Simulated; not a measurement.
# Bands, cutoff and cost in G0W0 for SrHfO3 (P4mm)

Wanted: a G0W0 gap for SrHfO3 (P4mm) that is converged in bands and cutoff, or an estimate of the limit.

Method: G0W0 on LDA, plane waves, PAW; PAW set soft_1.

## 1. The structure

Symmetry: P4mm, No. 99, tetragonal system. The conventional cell has a = 4.138 Å, b = 4.138 Å, c = 4.147 Å, α = 90.00°, β = 90.00°, γ = 90.00°. Nearest to Sr lie 12 O at 2.82 to 3.05 Å. Hf has 6 O at 2.04 to 2.10 Å nearest. O has 2 Hf at 2.07 Å and 4 Sr at 2.82 to 3.05 Å nearest. Nearest to O lie 2 Hf at 2.04 to 2.10 Å and 4 Sr at 2.93 Å. Farther neighbours and most contacts between anions are not listed.

Structure file:

```cif
data_structure
_symmetry_space_group_name_H-M 'P 1'
_symmetry_Int_Tables_number 1
_cell_length_a 4.1381
_cell_length_b 4.1381
_cell_length_c 4.1467
_cell_angle_alpha 90.000
_cell_angle_beta 90.000
_cell_angle_gamma 90.000
_cell_volume 71.01
loop_
_atom_site_label
_atom_site_type_symbol
_atom_site_fract_x
_atom_site_fract_y
_atom_site_fract_z
_atom_site_occupancy
Sr1 Sr 0.50000 0.50000 0.51482 1
Hf2 Hf 0.00000 0.00000 0.99282 1
O3 O 0.50000 0.00000 0.97522 1
O4 O 0.00000 0.50000 0.97522 1
O5 O 0.00000 0.00000 0.48593 1
```

The cell and positions are those that the Materials Project relaxed with its own functionals (PBE, PBE+U or r2SCAN), kept fixed. Spin-orbit coupling is left out unless a step names it.

## 2. 92 empty bands, screening to 69 eV

Now the one-shot GW correction: screening in the RPA, then the self-energy of the levels asked for. This step takes PAW set soft_1 files.

input.yaml reads:

```yaml
crystal:
  lattice:
    - [4.138109, 0.0, 0.0]
    - [0.0, 4.138109, 0.0]
    - [0.0, 0.0, 4.146736]
  atoms:
    - { symbol: Sr, position: [0.5, 0.5, 0.514816] }
    - { symbol: Hf, position: [0.0, 0.0, 0.992819] }
    - { symbol: O, position: [0.5, 0.0, 0.975217] }
    - { symbol: O, position: [0.0, 0.5, 0.975217] }
    - { symbol: O, position: [0.0, 0.0, 0.485932] }
kpoints:
  mp_grid: { grid: [4, 4, 4] }
hamiltonian:
  xc: lda
  pseudopotentials: { kind: paw, paw: { folder: soft_1 }, xc_functional: pbe }
scf:
  occupations: { method: fixed }
gw:
  n_empty_bands: 92
  ecut_chi: 69
  qp_bands: [v2, c2]
  qp_kpoints: band_edges
  screening: { model: contour_deformation }
```

Run with:

```console
$ dft run input.yaml --threads 3 --pin off --max-ram 92160MiB --backend cuda --events-out ev --progress --plain --runs-dir out --devices 1 --max-vram 13GiB
```

Numbers of over 12 decimals in the logs are rounded to 6 here.

The program printed:

```text
GPUs: using 1 of 1 available (devices: 1).
Engine: dft, x86_64-unknown-linux-gnu
Pseudopotentials: kind: paw
Pseudopotential: Sr, paw, valence charge 10, recommended cutoff 420 eV (normal), soft_1/Sr.paw
Pseudopotential: Hf, paw, valence charge 26, recommended cutoff 420 eV (normal), soft_1/Hf.paw
Pseudopotential: O, paw, valence charge 6, recommended cutoff 420 eV (normal), soft_1/O.paw
Functional definition: SPW92
  exchange = slater_x
  correlation = pw_c
device memory: the entry about to start is reckoned to put 1.1 GiB on a device that reports 55.1 GiB free (of which the cap on the GPU budget leaves the run 13.0 GiB)
GPU FFT provider: cuFFT
GPU libraries: cuBLAS 13.8.2, cuFFT 12.4.0, cuSOLVER 12.3.4
Crystal: 5 atoms, lattice volume = 71.008 Å³
Basis set: ecut = 420 eV, 1357 PW (Γ)
Bands: 33, of which v1, the nominal top of the filled ones, is band 27 counted from 1 (26 counted from 0)
Symmetry: 8 space group operations
Space group: P4mm (ITA 99), of the structure as read, at distance tolerance 4.1e-5 Å
k-points: 18 of 64 (time reversal used)
Non-local potential: Sr, projectors of the file, l = 0: 3, l = 1: 2, l = 2: 2
Non-local potential: Hf, projectors of the file, l = 0: 3, l = 1: 2, l = 2: 2, l = 3: 3
Non-local potential: O, projectors of the file, l = 0: 2, l = 1: 2, l = 2: 1
PAW form: soft (Blöchl's): semilocal exchange-correlation on the pseudo side does not see the compensation charge
PAW frozen core: Sr, regenerated for the run's functional, and the local potential with it (the file was generated under x = pbe(κ = 0.804, μ = 0.219515), c = pbe(β = 0.066725))
PAW frozen core: Hf, regenerated for the run's functional, and the local potential with it (the file was generated under x = pbe(κ = 0.804, μ = 0.219515), c = pbe(β = 0.066725))
PAW frozen core: O, regenerated for the run's functional, and the local potential with it (the file was generated under x = pbe(κ = 0.804, μ = 0.219515), c = pbe(β = 0.066725))
PAW one-centre angular grid: Sr, 110 points (default); XC on 64 Gauss nodes
PAW one-centre angular grid: Hf, 590 points (default); XC on 64 Gauss nodes
PAW one-centre angular grid: O, 110 points (default); XC on 64 Gauss nodes
Initial density: superposition of atomic densities (chi_scale 0.1, normalization cell, long waves kept (reshape's long-wave potential 0.00 eV rms))
Initial wavefunctions: pseudopotential atomic-orbital guess
GPU buffer pool allocated for 27000 grid points (all kernels)
GPU transforms: local potential and band sums: pruned to the plane-wave sphere, on 27×27×27
Functional: x = slater, c = lda
SCF iter   1: F=—  HF=-20598.484771 eV  |F-HF|=—  |Δ(HF+E_count)|=         —  Δρ=9.27e-2  dr2=5.08e0  ethr=3.10e-3  ⟨swp⟩=5.2  Hψ=2218  notcnv=0  defer=58
preconditioner: auto → Resta (q_TF=auto, 2.607 Å⁻¹)  ε∞=4.6  [insulator: Δε(μ)=2.078 eV  Ē_g=15.341 eV  n_scr=18 (ndim 8)  ℏωp=29.2 eV  f_vac=0.000  ε∞_Penn≈4.6]
SCF iter   2: F=—  HF=-20597.308933 eV  |F-HF|=—  |Δ(HF+E_count)|=    1.18e0  Δρ=3.42e-2  dr2=7.38e-1  ethr=3.10e-3  ⟨swp⟩=3.1  Hψ=1340  notcnv=0  defer=58
SCF iter   3: F=—  HF=-20597.113379 eV  |F-HF|=—  |Δ(HF+E_count)|=   1.96e-1  Δρ=1.84e-2  dr2=2.16e-1  ethr=1.37e-3  ⟨swp⟩=2.0  Hψ=910  notcnv=0  defer=63
SCF iter   4: F=—  HF=-20597.067152 eV  |F-HF|=—  |Δ(HF+E_count)|=   4.62e-2  Δρ=5.97e-3  dr2=1.50e-2  ethr=4.00e-4  ⟨swp⟩=3.0  Hψ=1131  notcnv=0  defer=66
SCF iter   5: F=—  HF=-20597.070097 eV  |F-HF|=—  |Δ(HF+E_count)|=   2.94e-3  Δρ=2.16e-3  dr2=3.13e-3  ethr=2.78e-5  ⟨swp⟩=2.4  Hψ=1031  notcnv=0  defer=68
SCF iter   6: F=—  HF=-20597.068736 eV  |F-HF|=—  |Δ(HF+E_count)|=   1.36e-3  Δρ=4.46e-4  dr2=1.45e-4  ethr=5.80e-6  ⟨swp⟩=2.0  Hψ=1088  notcnv=0  defer=70
SCF iter   7: F=—  HF=-20597.068835 eV  |F-HF|=—  |Δ(HF+E_count)|=   9.89e-5  Δρ=1.66e-4  dr2=1.92e-5  ethr=2.68e-7  ⟨swp⟩=2.0  Hψ=1050  notcnv=0  defer=63
SCF iter   8: F=—  HF=-20597.068841 eV  |F-HF|=—  |Δ(HF+E_count)|=   5.20e-6  Δρ=6.45e-5  dr2=2.82e-6  ethr=3.56e-8  ⟨swp⟩=2.0  Hψ=1011  notcnv=0  defer=56
SCF iter   9: F=—  HF=-20597.068841 eV  |F-HF|=—  |Δ(HF+E_count)|=   1.56e-7  Δρ=5.98e-5  dr2=1.99e-6  ethr=5.22e-9  ⟨swp⟩=2.1  Hψ=953  notcnv=0  defer=56
SCF iter  10: F=-20597.068840 eV  HF=-20597.068840 eV  |F-HF|=1.19e-8  |Δ(HF+E_count)|=   4.17e-7  Δρ=9.01e-6  dr2=4.57e-8  ethr=1.85e-10  ⟨swp⟩=11.1  Hψ=2973  notcnv=0
SCF 1 converged in 10 iterations: F = -20597.068840 eV  dr2 = 4.57e-8
  greatest PAW one-centre occupation: 0.998 electrons in one spin orbital (limit 2), on the Hf atom at site 1 (counted from 0), in its partial waves of l = 3
device memory: the entry about to start is reckoned to put 1.7 GiB on a device that reports 60.4 GiB free (of which the cap on the GPU budget leaves the run 13.0 GiB)
NSCF: frozen V_eff on 18 k-points
the band table was solved once the SCF had ended and its energy, with any forces and stress, was formed, with the checks that follow a solve (2576 applications of the Hamiltonian). They found nothing against the state; the energy, forces and stress were not computed again (output.eigenvalues in the input reference)
device memory: the entry about to start is reckoned to put 2.3 GiB on a device that reports 60.2 GiB free (of which the cap on the GPU budget leaves the run 13.0 GiB)
NSCF: frozen V_eff on 18 k-points
G₀W₀ screening: q 1/18
[... further progress lines ...]
SCF converged after 10 iterations
Free energy (F): -20597.068840 eV
Harris-Foulkes:  -20597.068840 eV  (|F-HF|=1.19e-8)
Internal energy: -20597.068840 eV  (E = F + TS)
E sigma→0 (E₀):  -20597.068840 eV
Fermi energy:    9.740438 eV
--- Per-component energies (eV) ---
  E_band       = -186.862351
  E_kinetic    = 1140.042264
  E_local      = -9608.642906  (includes V_loc(G=0)·N_el)
  E_nonlocal   = 478.547985
  E_hartree    = 4368.875754
  E_xc         = -649.411920
  E_vxc        = -682.453011  (∫ρ·V_xc dr)
  E_paw        = -10506.151594  (= ΣΔE_a)
  E_vpaw       = -252.104448  (= ΣTr[D̂ρ^β])
  E_aug_tail   = 0.002435  (compensation charges beyond the density's cutoff)
  E_ewald      = -5823.372846
  E_core_change = 3.041987  (= ΣΔE_core)
  E_smearing   = -0.000000  (= −TS)
  E_closure    = -0.000000  (closes the sum)
  Σ components = -20597.068840   (vs F -20597.068840, Δ=0.00e0)
--- Band table (eV; the first three rows and the last of 18) ---
  k-point 0: bands = [... 23 lower, 8.7736, 9.4913, 9.4913, 9.5152, 13.3471, 13.4256, 13.4256, 14.0701, ... 2 higher]
  k-point 1: bands = [... 23 lower, 8.2629, 8.4143, 9.3743, 9.3743, 13.5792, 14.6691, 14.6691, 15.1727, ... 2 higher]
  k-point 2: bands = [... 23 lower, 7.7884, 8.1203, 9.3116, 9.3116, 13.8728, 16.0997, 16.1312, 16.1312, ... 2 higher]
  k-point 17: bands = [... 23 lower, 6.3032, 9.7142, 9.7404, 9.7404, 15.8641, 15.8641, 15.8807, 17.4398, ... 2 higher]
--- G₀W₀: contour deformation, 6 samples at zero and on the imaginary axis and 1 off it, 64 q-points, 92 empty bands' worth ---
  eigenvalues of the whole cell's RPA ε∞ on this k-mesh (on a slab, of 1 + 4πα/V) = 4.4534, 4.4534, 4.4535; static W/v taken at q = 0 is 0.224546
  bands read: the sum over 119 bands ends inside a degenerate multiplet in 2 slots, whose members it reads at an even weight; the widest, k=15: bands 119 to 120 (counted from 1) at 1/2 each
  gw.qp_kpoints: band_edges: 12 of 18 stored k-points solved, in 1 pass; an edge of the gap read off the rows below is read off those points alone
    valence top: of the k-points left out ik 7 came nearest to being solved in a further pass, in band 27 (counted from 1, as in the quasiparticle table): it holds the edge there only if its correction is more favourable than any solved in that band by at least 0.510 eV; those differ by 0.093 eV
    conduction bottom: of the k-points left out ik 4 came nearest to being solved in a further pass, in band 28 (counted from 1, as in the quasiparticle table): it holds the edge there only if its correction is more favourable than any solved in that band by at least 1.369 eV; those differ by 0.331 eV
    ik  band        ε_KS         Σx   Σc(E_QP)       V_xc       Z   E_QP_lin       E_QP  E_QP is
     0    26      9.4913   -27.6166     4.8461   -22.4735  0.7657     9.1933     9.1943  root
     0    27      9.5152   -27.7338     4.8713   -22.5597  0.7659     9.2114     9.2125  root
     0    28     13.3471    -9.7448    -4.2711   -15.5256  0.8266    14.8786    14.8566  root
     0    29     13.4256    -9.8660    -4.2427   -15.6226  0.8258    14.9617    14.9396  root
     1    26      9.3743   -27.5753     4.8717   -22.3920  0.7654     9.0616     9.0628  root
     1    27      9.3743   -27.5753     4.8717   -22.3920  0.7654     9.0616     9.0628  root
     1    28     13.5792   -10.0379    -4.3402   -15.9184  0.8243    15.1432    15.1195  root
     1    29     14.6691   -11.3845    -4.2468   -17.2664  0.8108    16.3345    16.3041  root
     2    26      9.3116   -27.6042     4.9047   -22.3764  0.7652     8.9872     8.9885  root
     2    27      9.3116   -27.6042     4.9047   -22.3764  0.7652     8.9872     8.9885  root
     2    28     13.8728   -10.5462    -4.4387   -16.5697  0.8208    15.4841    15.4576  root
     2    29     16.0997    -8.4384    -4.2597   -14.2098  0.8178    17.6377    17.6114  root
     3    26      9.3513   -27.4699     4.8478   -22.3080  0.7655     9.0361     9.0373  root
     3    27      9.3852   -27.6174     4.8768   -22.4222  0.7656     9.0656     9.0668  root
     3    28     13.6402   -10.1406    -4.3081   -15.9920  0.8238    15.2072    15.1834  root
     3    29     14.5731   -10.9027    -4.2154   -16.7235  0.8137    16.2069    16.1784  root
     6    26      9.2817   -27.4866     4.8813   -22.2779  0.7651     8.9530     8.9543  root
     6    27      9.3147   -27.6257     4.9078   -22.3860  0.7653     8.9815     8.9829  root
     6    28     13.9365   -10.6527    -4.4149   -16.6575  0.8202    15.5531    15.5263  root
     6    29     15.7822   -10.2748    -4.3171   -16.2181  0.8075    17.4416    17.4083  root
     8    26      8.8293   -27.8100     5.0383   -22.3903  0.7661     8.4461     8.4480  root
     8    27      9.6827   -25.4361     4.6444   -20.5436  0.7590     9.4339     9.4346  root
     8    28     16.0446   -13.1571    -4.5044   -19.4914  0.7889    17.9249    17.8745  root
     8    29     16.0720   -13.1794    -4.5016   -19.5169  0.7887    17.9588    17.9080  root
[...]
16    26      9.1944   -24.8636     4.6214   -19.9032  0.7583     8.8539     8.8554  root
    16    27      9.6799   -25.4968     4.6547   -20.6008  0.7589     9.4379     9.4386  root
    16    28     16.1314   -10.6719    -4.4185   -16.7775  0.8053    17.8560    17.8186  root
    16    29     16.1314   -10.6719    -4.4185   -16.7775  0.8053    17.8560    17.8186  root
    17    26      9.7404   -25.5955     4.6616   -20.6954  0.7589     9.5013     9.5020  root
    17    27      9.7404   -25.5955     4.6616   -20.6954  0.7589     9.5013     9.5020  root
    17    28     15.8641    -7.5520    -4.3819   -13.4330  0.8298    17.3876    17.3632  root
    17    29     15.8641    -7.5520    -4.3819   -13.4330  0.8298    17.3876    17.3632  root
```

It took 15 s on 1 × NVIDIA H100 80GB HBM3 (shared by 6 runs) with 3 threads of AMD EPYC 7R13 (Zen 3), shared host; peak memory 1.1 GiB.

Numbers from this step:

| Property | Result |
| --- | --- |
| bands summed | 119 |
| RPA ε∞ on this mesh (eigenvalues) | 4.453, 4.453, 4.453 |
| plane waves in the screening matrix | 81 |
| q-points in the mesh | 64 |
| G0W0 gap on the mesh | 5.355 eV |
| k of the valence top | -0.5, -0.5, -0.5 |
| k of the conduction bottom | 0, 0, 0 |
| starting gap on the mesh | 3.607 eV |
| Z at the valence top | 0.7589 |
| Z at the conduction bottom | 0.8266 |
| least direct G0W0 gap on the computed points | 5.644 eV |

The gap on the mesh goes from 3.61 eV to 5.35 eV, a correction of +1.75 eV. Between the two edge states, bare exchange in place of the xc potential would open the gap by 10.68 eV, and correlation takes back 8.93 eV.

## 3. 261 empty bands, screening to 138 eV

Another rung: the empty bands reach about as high as the screening cutoff, so the two stay in balance.

Edit input.yaml of step 2 so:

```diff
@@ -19,4 +19,4 @@
 gw:
-  n_empty_bands: 92
-  ecut_chi: 69
+  n_empty_bands: 261
+  ecut_chi: 138
   qp_bands: [v2, c2]
```

The program printed:

```text
GPUs: using 1 of 1 available (devices: 1).
[...]
GPU FFT provider: cuFFT
GPU libraries: cuBLAS 13.8.2, cuFFT 12.4.0, cuSOLVER 12.3.4
Crystal: 5 atoms, lattice volume = 71.008 Å³
Basis set: ecut = 420 eV, 1357 PW (Γ)
Bands: 33, of which v1, the nominal top of the filled ones, is band 27 counted from 1 (26 counted from 0)
Symmetry: 8 space group operations
[...]
k-points: 18 of 64 (time reversal used)
[...]
GPU buffer pool allocated for 27000 grid points (all kernels)
[...]
SCF iter   1: F=—  HF=-20598.484771 eV  |F-HF|=—  |Δ(HF+E_count)|=         —  Δρ=9.27e-2  dr2=5.08e0  ethr=3.10e-3  ⟨swp⟩=5.2  Hψ=2218  notcnv=0  defer=58
[...]
SCF iter  10: F=-20597.068840 eV  HF=-20597.068840 eV  |F-HF|=1.19e-8  |Δ(HF+E_count)|=   4.17e-7  Δρ=9.01e-6  dr2=4.57e-8  ethr=1.85e-10  ⟨swp⟩=11.1  Hψ=2973  notcnv=0
SCF 1 converged in 10 iterations: F = -20597.068840 eV  dr2 = 4.57e-8
[...]
NSCF: frozen V_eff on 18 k-points
[...]
G₀W₀ screening: q 1/18
[... further progress lines ...]
SCF converged after 10 iterations
Free energy (F): -20597.068840 eV
[...]
Internal energy: -20597.068840 eV  (E = F + TS)
E sigma→0 (E₀):  -20597.068840 eV
Fermi energy:    9.740438 eV
[...]
--- Band table (eV; the first three rows and the last of 18) ---
  k-point 0: bands = [... 23 lower, 8.7736, 9.4913, 9.4913, 9.5152, 13.3471, 13.4256, 13.4256, 14.0701, ... 2 higher]
  k-point 1: bands = [... 23 lower, 8.2629, 8.4143, 9.3743, 9.3743, 13.5792, 14.6691, 14.6691, 15.1727, ... 2 higher]
  k-point 2: bands = [... 23 lower, 7.7884, 8.1203, 9.3116, 9.3116, 13.8728, 16.0997, 16.1312, 16.1312, ... 2 higher]
  k-point 17: bands = [... 23 lower, 6.3032, 9.7142, 9.7404, 9.7404, 15.8641, 15.8641, 15.8807, 17.4398, ... 2 higher]
[...]
0    26      9.4913   -27.6166     4.5167   -22.4735  0.7601     8.8601     8.8649  root
     0    27      9.5152   -27.7338     4.5452   -22.5597  0.7601     8.8815     8.8863  root
     0    28     13.3471    -9.7448    -4.5589   -15.5256  0.8238    14.5829    14.5689  root
     0    29     13.4256    -9.8660    -4.5355   -15.6226  0.8229    14.6607    14.6468  root
     1    26      9.3743   -27.5753     4.5436   -22.3920  0.7600     8.7295     8.7346  root
     1    27      9.3743   -27.5753     4.5436   -22.3920  0.7600     8.7295     8.7346  root
     1    28     13.5792   -10.0379    -4.6370   -15.9184  0.8214    14.8376    14.8226  root
     1    29     14.6691   -11.3845    -4.5778   -17.2664  0.8066    15.9918    15.9732  root
[...]
17    26      9.7404   -25.5955     4.3439   -20.6954  0.7513     9.1804     9.1843  root
    17    27      9.7404   -25.5955     4.3439   -20.6954  0.7513     9.1804     9.1843  root
    17    28     15.8641    -7.5520    -4.6134   -13.4330  0.8275    17.1486    17.1318  root
    17    29     15.8641    -7.5520    -4.6134   -13.4330  0.8275    17.1486    17.1318  root
```

The job ended after 22 s (1 × NVIDIA H100 80GB HBM3 (shared by 6 runs) with 3 threads; peak memory 1.4 GiB; 23 s of CPU time).

This step gave:

| Item | Value |
| --- | --- |
| bands summed | 288 |
| RPA ε∞ on this mesh (eigenvalues) | 4.412, 4.413, 4.413 |
| plane waves in the screening matrix | 251 |
| q-points in the mesh | 64 |
| G0W0 gap on the mesh | 5.385 eV |
| k of the valence top | -0.5, -0.5, -0.5 |
| k of the conduction bottom | 0, 0, 0 |
| starting gap on the mesh | 3.607 eV |
| Z at the valence top | 0.7513 |
| Z at the conduction bottom | 0.8238 |
| least direct G0W0 gap on the computed points | 5.683 eV |

Against the run with 4×4×4 mesh, 92 empty bands, screening to 69 eV, PAW set soft_1 files, the gap moves by +0.03 eV.

## 4. 562 empty bands, screening to 230 eV

Edit input.yaml of step 3 so:

```diff
@@ -19,4 +19,4 @@
 gw:
-  n_empty_bands: 261
-  ecut_chi: 138
+  n_empty_bands: 562
+  ecut_chi: 230.0
   qp_bands: [v2, c2]
```

The program printed:

```text
GPUs: using 1 of 1 available (devices: 1).
[...]
GPU FFT provider: cuFFT
GPU libraries: cuBLAS 13.8.2, cuFFT 12.4.0, cuSOLVER 12.3.4
Crystal: 5 atoms, lattice volume = 71.008 Å³
Basis set: ecut = 420 eV, 1357 PW (Γ)
Bands: 33, of which v1, the nominal top of the filled ones, is band 27 counted from 1 (26 counted from 0)
Symmetry: 8 space group operations
[...]
k-points: 18 of 64 (time reversal used)
[...]
1    29     14.6691   -11.3845    -4.7231   -17.2664  0.8053    15.8423    15.8279  root
[...]
17    26      9.7404   -25.5955     4.1304   -20.6954  0.7473     8.9630     8.9708  root
    17    27      9.7404   -25.5955     4.1304   -20.6954  0.7473     8.9630     8.9708  root
    17    28     15.8641    -7.5520    -4.7284   -13.4330  0.8267    17.0305    17.0168  root
    17    29     15.8641    -7.5520    -4.7284   -13.4330  0.8267    17.0305    17.0168  root
[key lines of the parts left out:]
SCF converged after 10 iterations
Free energy (F): -20597.068840 eV
Fermi energy:    9.740438 eV
```

Elapsed: 38 s, on 1 × NVIDIA H100 80GB HBM3 (shared by 6 runs) with 3 threads; peak memory 2.1 GiB; 63 s of CPU time.

This step gave:

```yaml
bands_summed: 589
rpa_eps_infinity_on_this_mesh_eigenvalues: 4.391, 4.392, 4.392
plane_waves_in_the_screening_matrix: 587
g0w0_gap_on_the_mesh: 5.481 eV
k_of_the_valence_top: -0.5, -0.5, -0.5
k_of_the_conduction_bottom: 0, 0, 0
starting_gap_on_the_mesh: 3.607 eV
least_direct_g0w0_gap_on_the_computed_points: 5.791 eV
```

Against the run with 4×4×4 mesh, 261 empty bands, screening to 138 eV, PAW set soft_1 files, the gap moves by +0.10 eV.

(Continued in part 2 of 2.)

[Paths, hosts, dates, memory and timing lines, banners, echoed tables and standing remarks are left out of the program output.]

[Logs are printed without paths, hosts, clocks, repeated set-up lines and the standing remarks that a program may print on its own settings, such as how far it seeks lower states.]

[Runs of the session that timed out or met a known fault of the program may be left out.]

[Cells called generated may have been cut or substituted from an entry of the Crystallography Open Database or the Materials Project.]

[Hosts, paths, dates, database ids (printed as entryN), source tags and the programs' standing remarks are cut or masked in the printed files.]
